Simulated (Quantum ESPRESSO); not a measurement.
**BaMn2Sb2: parallel and opposed starts**

A self-consistent run ends on one state, which hangs on the start. Several orders of BaMn2Sb2 are started in Quantum ESPRESSO and their energies compared.

Program: Quantum ESPRESSO 7.5. Level of theory: PBE; plane waves with GBRV 1.5 PBE potentials, no spin-orbit coupling. Results are calculated unless marked as measured.

Most raw output is cut from this account.

### 1. Starting point

The structure is tetragonal, space group I4/mmm (No. 139). Conventional cell: a = 4.530 Å, b = 4.530 Å, c = 12.944 Å, α = 90.00°, β = 90.00°, γ = 90.00°. Nearest to Ba lie 8 Sb at 3.66 Å and 8 Mn at 3.95 Å. Nearest to Mn lie 4 Sb at 2.70 Å and 4 Mn at 3.20 Å and 4 Ba at 3.95 Å. Nearest to Sb lie 4 Mn at 2.70 Å and 1 Sb at 3.53 Å and 4 Ba at 3.66 Å. Farther neighbours are not listed.

Structure file:

```cif
data_structure
_symmetry_space_group_name_H-M 'P 1'
_symmetry_Int_Tables_number 1
_cell_length_a 7.2213
_cell_length_b 7.2213
_cell_length_c 7.2213
_cell_angle_alpha 143.438
_cell_angle_beta 143.438
_cell_angle_gamma 52.668
_cell_volume 132.83
loop_
_atom_site_label
_atom_site_type_symbol
_atom_site_fract_x
_atom_site_fract_y
_atom_site_fract_z
_atom_site_occupancy
Ba1 Ba 0.00000 0.00000 0.00000 1
Mn2 Mn 0.75000 0.25000 0.50000 1
Mn3 Mn 0.25000 0.75000 0.50000 1
Sb4 Sb 0.63623 0.63623 0.00000 1
Sb5 Sb 0.36377 0.36377 0.00000 1
```

The cell comes from Materials Project 2023-11-01, a database of computed structures, and need not be the stable phase.

### 2. Run 1 (ferro ++)

The signs are those of the starting moments on the seeded atoms, the atoms that are given a moment.

pw.in

```
&CONTROL
  calculation = 'scf'
  prefix = 'pwscf'
  outdir = './tmp'
  pseudo_dir = './pseudo'
  disk_io = 'nowf'
  tprnfor = .true.
  tstress = .true.
/
&SYSTEM
  ibrav = 0
  celldm(1) = 8
  nat = 5
  ntyp = 3
  ecutwfc = 40
  ecutrho = 280
  nbnd = 49
  occupations = 'smearing'
  smearing = 'fd'
  degauss = 0.00734986
  nspin = 2
  starting_magnetization(1) = 0
  starting_magnetization(2) = 0.2333
  starting_magnetization(3) = 0
/
&ELECTRONS
  conv_thr = 1d-08
  electron_maxstep = 150
  mixing_beta = 0.3
/
ATOMIC_SPECIES
Ba    137.3270 ba_pbe_v1.uspp.F.UPF
Mn     54.9380 mn_pbe_v1.5.uspp.F.UPF
Sb    121.7600 sb_pbe_v1.4.uspp.F.UPF
CELL_PARAMETERS alat
  -0.5350648500468    0.5350648500468    1.5287676478349
   0.5350648500468   -0.5350648500468    1.5287676478349
   0.5350648500468    0.5350648500468   -1.5287676478349
ATOMIC_POSITIONS crystal
Ba      0.0000000000    0.0000000000    0.0000000000
Mn      0.7500000000    0.2500000000    0.5000000000
Mn      0.2500000000    0.7500000000    0.5000000000
Sb      0.6362330000    0.6362330000    0.0000000000
Sb      0.3637670000    0.3637670000    0.0000000000
K_POINTS automatic
10 10 10 0 0 0
```

Run with:

```sh
$ OMP_NUM_THREADS=1 mpirun -n 8 pw.x -nk 8 -in pw.in > pw.out
```

The job ended after 9.9 min (8 MPI ranks of Arm Neoverse N1, shared host; peak memory 2.2 GiB).

Spin moment in the atom's sphere by atom:

| atom | spin moment in the atom's sphere (μB) |
| --- | --- |
| Ba1 | 0.04 |
| Mn2 | 3.61 |
| Mn3 | 3.61 |
| Sb4 | -0.06 |
| Sb5 | -0.06 |

Read from the output:

| Property | Result |
| --- | --- |
| smearing term TS | 0.1422 eV |
| pressure | 0.2893 GPa |
| magnetization | 7.635 μB |
| absolute magnetization | 8.093 μB |
| final state | ferromagnetic |

### 3. Run 2 (antiferro +−)

Changes to pw.in since step 2:

```diff
@@ -13,6 +13,6 @@
   nat = 5
-  ntyp = 3
+  ntyp = 4
   ecutwfc = 40
   ecutrho = 280
-  nbnd = 49
+  nbnd = 45
   occupations = 'smearing'
@@ -23,3 +23,4 @@
   starting_magnetization(2) = 0.2333
-  starting_magnetization(3) = 0
+  starting_magnetization(3) = -0.2333
+  starting_magnetization(4) = 0
 /
@@ -32,3 +33,4 @@
 Ba    137.3270 ba_pbe_v1.uspp.F.UPF
-Mn     54.9380 mn_pbe_v1.5.uspp.F.UPF
+Mn1    54.9380 mn_pbe_v1.5.uspp.F.UPF
+Mn2    54.9380 mn_pbe_v1.5.uspp.F.UPF
 Sb    121.7600 sb_pbe_v1.4.uspp.F.UPF
@@ -40,4 +42,4 @@
 Ba      0.0000000000    0.0000000000    0.0000000000
-Mn      0.7500000000    0.2500000000    0.5000000000
-Mn      0.2500000000    0.7500000000    0.5000000000
+Mn1     0.7500000000    0.2500000000    0.5000000000
+Mn2     0.2500000000    0.7500000000    0.5000000000
 Sb      0.6362330000    0.6362330000    0.0000000000
```

It took 10 min on 8 MPI ranks; peak memory 2.3 GiB; 82 min of CPU time.

Spin moment in the atom's sphere by atom:

| atom | spin moment in the atom's sphere (μB) |
| --- | --- |
| Ba1 | 0.00 |
| Mn2 | 3.68 |
| Mn3 | -3.68 |
| Sb4 | 0.00 |
| Sb5 | 0.00 |

This step gave:

* smearing term TS: 0.03894 eV
* pressure: 0.3948 GPa
* magnetization: 0 μB
* absolute magnetization: 8.259 μB
* final state: antiferromagnetic

### 4. Run 3 (antiferro q=(1/2,1/2,1/2) +−+−)

This order needs a doubled cell of 10 atoms. The wavevector q is in fractions of the reciprocal vectors of the crystal's primitive cell, as the cells of these inputs are built from it; moments change sign between cells as cos(2π q·R).

pw.in

```
&CONTROL
  calculation = 'scf'
  prefix = 'pwscf'
  outdir = './tmp'
  pseudo_dir = './pseudo'
  disk_io = 'nowf'
  tprnfor = .true.
  tstress = .true.
/
&SYSTEM
  ibrav = 0
  celldm(1) = 8
  nat = 10
  ntyp = 4
  ecutwfc = 40
  ecutrho = 280
  nbnd = 86
  occupations = 'smearing'
  smearing = 'fd'
  degauss = 0.00734986
  nspin = 2
  starting_magnetization(1) = 0
  starting_magnetization(2) = 0.2333
  starting_magnetization(3) = -0.2333
  starting_magnetization(4) = 0
/
&ELECTRONS
  conv_thr = 2d-08
  electron_maxstep = 150
  mixing_beta = 0.3
/
ATOMIC_SPECIES
Ba    137.3270 ba_pbe_v1.uspp.F.UPF
Mn1    54.9380 mn_pbe_v1.5.uspp.F.UPF
Mn2    54.9380 mn_pbe_v1.5.uspp.F.UPF
Sb    121.7600 sb_pbe_v1.4.uspp.F.UPF
CELL_PARAMETERS alat
  -1.0701297000936    1.0701297000936    3.0575352956698
   0.0000000000000    0.0000000000000    3.0575352956698
   0.0000000000000    1.0701297000936    0.0000000000000
ATOMIC_POSITIONS crystal
Ba      0.0000000000    0.0000000000    0.0000000000
Ba      0.5000000000    0.0000000000    0.0000000000
Mn1     0.0000000000    0.2500000000    0.5000000000
Mn2     0.5000000000    0.2500000000    0.5000000000
Mn1     0.5000000000    0.7500000000    0.5000000000
Mn2     0.0000000000    0.7500000000    0.5000000000
Sb      0.0000000000    0.6362330000    0.0000000000
Sb      0.5000000000    0.6362330000    0.0000000000
Sb      0.0000000000    0.3637670000    0.0000000000
Sb      0.5000000000    0.3637670000    0.0000000000
K_POINTS automatic
5 10 10 0 0 0
```

It took 32 min on 8 MPI ranks; peak memory 4.5 GiB.

Spin moment in the atom's sphere by atom:

| atom | spin moment in the atom's sphere (μB) |
| --- | --- |
| Ba1 | 0.00 |
| Ba2 | 0.00 |
| Mn3 | 3.62 |
| Mn4 | -3.62 |
| Mn5 | 3.62 |
| Mn6 | -3.62 |
| Sb7 | 0.05 |
| Sb8 | -0.05 |
| Sb9 | -0.05 |
| Sb10 | 0.05 |

Read from the output:

```yaml
smearing_term_ts: 0.2998 eV
pressure: 0.2718 GPa
magnetization: 0 μB
absolute_magnetization: 16.06 μB
final_state: antiferromagnetic
```

### 5. Run 4, typed as no spin polarisation

pw.in

```
&CONTROL
  calculation = 'scf'
  prefix = 'pwscf'
  outdir = './tmp'
  pseudo_dir = './pseudo'
  disk_io = 'nowf'
  tprnfor = .true.
  tstress = .true.
/
&SYSTEM
  ibrav = 0
  celldm(1) = 8
  nat = 5
  ntyp = 3
  ecutwfc = 40
  ecutrho = 280
  nbnd = 45
  occupations = 'smearing'
  smearing = 'fd'
  degauss = 0.00734986
/
&ELECTRONS
  conv_thr = 1d-08
  electron_maxstep = 150
  mixing_beta = 0.3
/
ATOMIC_SPECIES
Ba    137.3270 ba_pbe_v1.uspp.F.UPF
Mn     54.9380 mn_pbe_v1.5.uspp.F.UPF
Sb    121.7600 sb_pbe_v1.4.uspp.F.UPF
CELL_PARAMETERS alat
  -0.5350648500468    0.5350648500468    1.5287676478349
   0.5350648500468   -0.5350648500468    1.5287676478349
   0.5350648500468    0.5350648500468   -1.5287676478349
ATOMIC_POSITIONS crystal
Ba      0.0000000000    0.0000000000    0.0000000000
Mn      0.7500000000    0.2500000000    0.5000000000
Mn      0.2500000000    0.7500000000    0.5000000000
Sb      0.6362330000    0.6362330000    0.0000000000
Sb      0.3637670000    0.3637670000    0.0000000000
K_POINTS automatic
10 10 10 0 0 0
```

The job ended after 4.4 min (8 MPI ranks; peak memory 1.5 GiB; 35 min of CPU time).

Numbers from this step:

| Item | Value |
| --- | --- |
| smearing term TS | 0.3506 eV |
| pressure | -8.139 GPa |
| final state | non-magnetic (no spin polarisation) |

### 6. Ranking

An order is kept where moments of 0.15 μB or more survive with the typed signs; meshes match where a doubled cell samples the same k points as the first cell.

Orders:

| start | final state | typed order kept | energy over the lowest (meV a seeded atom) | largest site moment (μB) | net moment (μB a cell of the first run) | mesh matched | CPU time (s) |
| --- | --- | --- | --- | --- | --- | --- | --- |
| ferro ++ | ferromagnetic | yes | 215.7 | 3.606 | 7.635 | yes | 4732 |
| antiferro +- | antiferromagnetic | yes | 0 | 3.685 | 0 | yes | 4906 |
| antiferro q=(1/2,1/2,1/2) +-+- | antiferromagnetic | yes | 238.7 | 3.617 | 0 | yes | 15573 |
| no spin polarisation | non-magnetic | - | 1167 | 0 | 0 | yes | 2092 |

### 7. Summary of results

| Property | Result |
| --- | --- |
| lowest state found | antiferromagnetic (from antiferro +-) |
| largest site moment | 3.68 μB |
| next state with moments | ferromagnetic, 216 meV a seeded atom higher |
| state without moments | 1167 meV a seeded atom higher |

In words: Forming the moments gains more than four times the spread of the orders, as local moments do. Only these 4 starts were compared; other wavevectors, canted and longer-period orders were not. Energies are free energies at an electronic temperature of 1160 K, which lowers moments and differences where the moments are itinerant.

[Logs and program files are shortened in this print: banners, set-up blocks, solver, clock and traceback lines can be left out without a mark of their own.]

[Logs are printed without paths, hosts, clocks, repeated set-up lines and the standing remarks that a program may print on its own settings, such as how far it seeks lower states.]

[Hosts, paths, dates, database ids (printed as entryN), source tags and the programs' standing remarks are cut or masked in the printed files.]

[Where a cell is said to come from a database of computed structures, the database is the Materials Project.]
